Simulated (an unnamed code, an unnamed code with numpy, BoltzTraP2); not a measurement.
# CuI: deformation potentials from strained cells, part 2 of 2

Aim: how do the band edges of CuI move and split under small strains? The cell was relaxed beforehand at this level; its volume lies 11.6 % under that of the starting entry.

unnamed code; DFT LDA, scalar-relativistic, plane waves, PAW.

So far. Step 5 (Strained cell: uniform, -0.5 %): The pressure is 0.50 GPa.

## (8) Strained cell: along z, +0.5 %

A stretch along z gives the potentials and stresses for that axis.

The cell differs from the one that the last finished run ended in (a 3.987 → 4.007 Å, c 7.015 → 7.050 Å; other edges change by under 0.2 %).

Input file input.yaml:

```yaml
crystal:
  lattice:
    - [4.0071397345, 0.0, 0.0]
    - [-2.0035698672, 3.4702848066, 0.0]
    - [0.0, 0.0, 7.0497999493]
  atoms:
    - { symbol: Cu, position: [0.6666666667, 0.3333333333, 0.594184771] }
    - { symbol: Cu, position: [0.3333333333, 0.6666666667, 0.405815229] }
    - { symbol: I, position: [0.3333333333, 0.6666666667, 0.7674405086] }
    - { symbol: I, position: [0.6666666667, 0.3333333333, 0.2325594914] }
kpoints:
  mp_grid: { grid: [6, 6, 4] }
hamiltonian:
  xc: lda
scf:
  occupations: { method: gaussian, width: 0.01 }
  n_extra_bands: 8
output:
  forces: true
  stress: true
  eigenvalues: true
  eigenstates:
    kpoints:
      - [0.0, 0.0, 0.0]
      - [-0.427111978, 0.427111978, 0.337122837]
      - [0.0, -0.427111978, 0.337122837]
      - [-0.427111978, 0.0, -0.337122837]
      - [0.0, 0.0, 0.0]
  write_potential: true
  volumetric_format: npy
relax:
  adjacent_minimum: "off"
  f_tol: 0.002
  max_steps: 30
```

Launch:

```console
$ dft run input.yaml --threads 2 --pin off --max-ram 5120MiB --backend cpu --events-out ev --progress --plain --runs-dir out
```

Numbers of over 12 decimals in the logs are rounded to 6 here.

Log:

```text
[...]
Crystal: 4 atoms, lattice volume = 98.034 Å³
Basis set: ecut = 420 eV, 1943 PW (Γ)
Bands: 44, of which v1, the nominal top of the filled ones, is band 36 counted from 1 (35 counted from 0)
Symmetry: 12 space group operations
[...]
k-points: 24 of 144
[...]
--- Relaxed structure (4 steps of the walk, 4 accepted, 0 SCFs on fresh bases) ---
  F+E_penalty+E_count = -27823.61769692 eV   max|allowed force component| = 3.126e-4 eV/Å
  atoms:
    - { symbol: Cu, position: [0.666667, 0.333333, 0.593586] }
    - { symbol: Cu, position: [0.333333, 0.666667, 0.406414] }
    - { symbol: I, position: [0.333333, 0.666667, 0.766338] }
    - { symbol: I, position: [0.666667, 0.333333, 0.233662] }
[key lines of the parts left out:]
SCF converged after 6 iterations
Free energy (F): -27823.617697 eV
Fermi energy:    10.175608 eV
P = ⅓ Tr σ = -0.0640 GPa (-0.640 kbar)
```

It took 7.8 s on 2 threads of Intel Xeon Platinum 8488C (Sapphire Rapids), shared host; peak memory 0.48 GiB.

From the run's Fermi level; bands 1 to 36 are filled. Levels at the listed points:

```
     k1       k2       k3  band 34 (eV)  band 35 (eV)  band 36 (eV)  band 37 (eV)  band 38 (eV)  band 39 (eV)
      0        0        0        -1.265       -0.7779       -0.7779        0.7779         2.267          3.92
-0.4271   0.4271   0.3371        -2.317        -1.988        -1.214         1.325         2.653         2.859
      0  -0.4271   0.3371        -2.317        -1.988        -1.214         1.325         2.653         2.859
-0.4271        0  -0.3371        -2.317        -1.988        -1.214         1.325         2.653         2.859
      0        0        0        -1.265       -0.7779       -0.7779        0.7779         2.267          3.92
```

The relaxation ends 0.2 meV an atom lower, with a largest force component of 3.1e-4 eV/Å.

## (9) Strained cell: along z, -0.5 %

The same strain reversed: the difference of the two runs gives the linear term.

The cell differs from the one that the last finished run ended in (c 7.050 → 6.980 Å).

Changes to input.yaml since step 8:

```diff
@@ -4,3 +4,3 @@
     - [-2.0035698672, 3.4702848066, 0.0]
-    - [0.0, 0.0, 7.0497999493]
+    - [0.0, 0.0, 6.9796526861]
   atoms:
```

Log:

```text
[...]
Crystal: 4 atoms, lattice volume = 97.058 Å³
Basis set: ecut = 420 eV, 1919 PW (Γ)
Bands: 44, of which v1, the nominal top of the filled ones, is band 36 counted from 1 (35 counted from 0)
Symmetry: 12 space group operations
[...]
k-points: 24 of 144
[...]
--- Relaxed structure (4 steps of the walk, 4 accepted, 0 SCFs on fresh bases) ---
  F+E_penalty+E_count = -27823.61774613 eV   max|allowed force component| = 5.696e-5 eV/Å
  atoms:
    - { symbol: Cu, position: [0.666667, 0.333333, 0.594645] }
    - { symbol: Cu, position: [0.333333, 0.666667, 0.405355] }
    - { symbol: I, position: [0.333333, 0.666667, 0.768586] }
    - { symbol: I, position: [0.666667, 0.333333, 0.231414] }
[key lines of the parts left out:]
SCF converged after 6 iterations
Free energy (F): -27823.617746 eV
Fermi energy:    10.336521 eV
P = ⅓ Tr σ = 0.1164 GPa (1.164 kbar)
```

Run time: 7.7 s. Hardware: 2 threads; peak memory 0.48 GiB.

From the run's Fermi level; bands 1 to 36 are filled. Levels at the listed points:

```
     k1       k2       k3  band 34 (eV)  band 35 (eV)  band 36 (eV)  band 37 (eV)  band 38 (eV)  band 39 (eV)
      0        0        0        -1.256       -0.7852       -0.7852        0.7851         2.243          3.95
-0.4271   0.4271   0.3371        -2.334        -1.988        -1.239         1.305         2.646          2.87
      0  -0.4271   0.3371        -2.334        -1.988        -1.239         1.305         2.646          2.87
-0.4271        0  -0.3371        -2.334        -1.988        -1.239         1.305         2.646          2.87
      0        0        0        -1.256       -0.7852       -0.7852        0.7851         2.243          3.95
```

The relaxation ends 0.2 meV an atom lower, with a largest force component of 5.7e-5 eV/Å.

## (10) Deformation potentials

Levels of different cells share no zero. Differences between bands need none; single edges are taken against the potential at the nuclei and a deep semicore band.

This step: DFT LDA, scalar-relativistic, plane waves, PAW (unnamed code with numpy post-processing).

Numbers from this step:

```yaml
modulus_for_uniform_scaling_voigt: 30.7 GPa
conduction_volume_potential: -2.512 eV, from the deepest semicore band
valence_volume_potential: -2.842 eV, from the deepest semicore band
longitudinal_constants: 70.8, 70.8, 36.3 GPa, along x, y and z of the run's Cartesian frame, ions relaxed
effective_acoustic_potentials: 2.54, 2.82 eV, electrons and holes, as the scattering model takes them: the volume part, with a shear part where a uniaxial potential or b and d were obtained; below cubic symmetry the r.m.s. over the strain directions that were run, each counted once
bulk_modulus: 25.5 GPa
volume_deformation_potential_of_the_gap: 0.33 eV, dE_gap/dlnV
pressure_coefficient_of_the_gap: 15.6 meV/GPa
```

Central differences at +-0.005; hydro per unit volume strain; mean over a degenerate set; potential at the nuclei: smooth potential under a Gaussian of 0.2 Å, mean over atoms; neither reference gives absolute potentials. Deformation, by row:

```
strain        band           point  kx (Å⁻¹)  ky (Å⁻¹)  kz (Å⁻¹)  dE/d(strain), from the electrostatic potential at the nuclei (eV)  the same from the deepest semicore band (eV)  lowest branch less the mean (eV)  highest branch less the mean (eV)
 hydro  conduction               Γ         0         0         0                                                             -2.222                                        -2.512                                 -                                  -
 hydro  conduction  (0,0.43,-0.34)     -0.67     0.387     0.302                                                              0.284                                        -0.006                                 -                                  -
 hydro     valence               Γ         0         0         0                                                             -2.552                                        -2.842                                 0                                  0
    xx  conduction               Γ         0         0         0                                                             -2.008                                        -2.488                                 -                                  -
    xx  conduction  (0,0.43,-0.34)     -0.67     0.387     0.302                                                              1.121                                         0.642                                 -                                  -
    xx  conduction  (0,0.43,-0.34)         0    -0.773     0.302                                                             -1.168                                        -1.648                                 -                                  -
    xx     valence               Γ         0         0         0                                                             -3.215                                        -3.695                            -0.953                              0.953
    zz  conduction               Γ         0         0         0                                                             -2.676                                        -2.595                                 -                                  -
    zz  conduction  (0,0.43,-0.34)     -0.67     0.387     0.302                                                               0.13                                          0.21                                 -                                  -
    zz     valence               Γ         0         0         0                                                             -1.227                                        -1.147                                 0                                  0
```

One per cent more volume, by uniform scaling, moves the gap of 1.56 eV by +3 meV.

## (11) Results

* modulus for uniform scaling (Voigt): 30.7 GPa
* conduction volume potential: -2.512 eV, from the deepest semicore band
* valence volume potential: -2.842 eV, from the deepest semicore band
* longitudinal constants: 70.8, 70.8, 36.3 GPa, along x, y and z of the run's Cartesian frame, ions relaxed
* effective acoustic potentials: 2.54, 2.82 eV, electrons and holes, as the scattering model takes them: the volume part, with a shear part where a uniaxial potential or b and d were obtained; below cubic symmetry the r.m.s. over the strain directions that were run, each counted once
* bulk modulus: 25.5 GPa
* volume deformation potential of the gap: 0.33 eV, dE_gap/dlnV
* pressure coefficient of the gap: 15.6 meV/GPa

In words: The gap changes by 0.33 eV per unit of uniform volume strain, and by 16 meV per GPa of hydrostatic pressure. Uniform shrinking of the cell narrows the gap. Pressure strains the axes unevenly, the soft one most, so the pressure coefficient follows from the strain along each axis and is not the volume potential over the bulk modulus. Differences between bands need no reference. Shifts of a single edge depend on the reference, and neither one used here is absolute. Spin–orbit coupling is left out, which can shift and split bands of the heavier elements. If the crystal is layered, the relaxed spacing and all that follows from it lack the dispersion forces that bind the layers. Below cubic symmetry pressure strains the axes unequally, so the pressure coefficient is built from the potentials along the axes and differs from −a/B.

[Launcher and loader lines and one remark on files are left out of these logs.]

[Logs are printed without paths, hosts, clocks, repeated set-up lines and the standing remarks that a program may print on its own settings, such as how far it seeks lower states.]

[Hosts, paths, dates, database ids (printed as entryN), source tags and the programs' standing remarks are cut or masked in the printed files.]
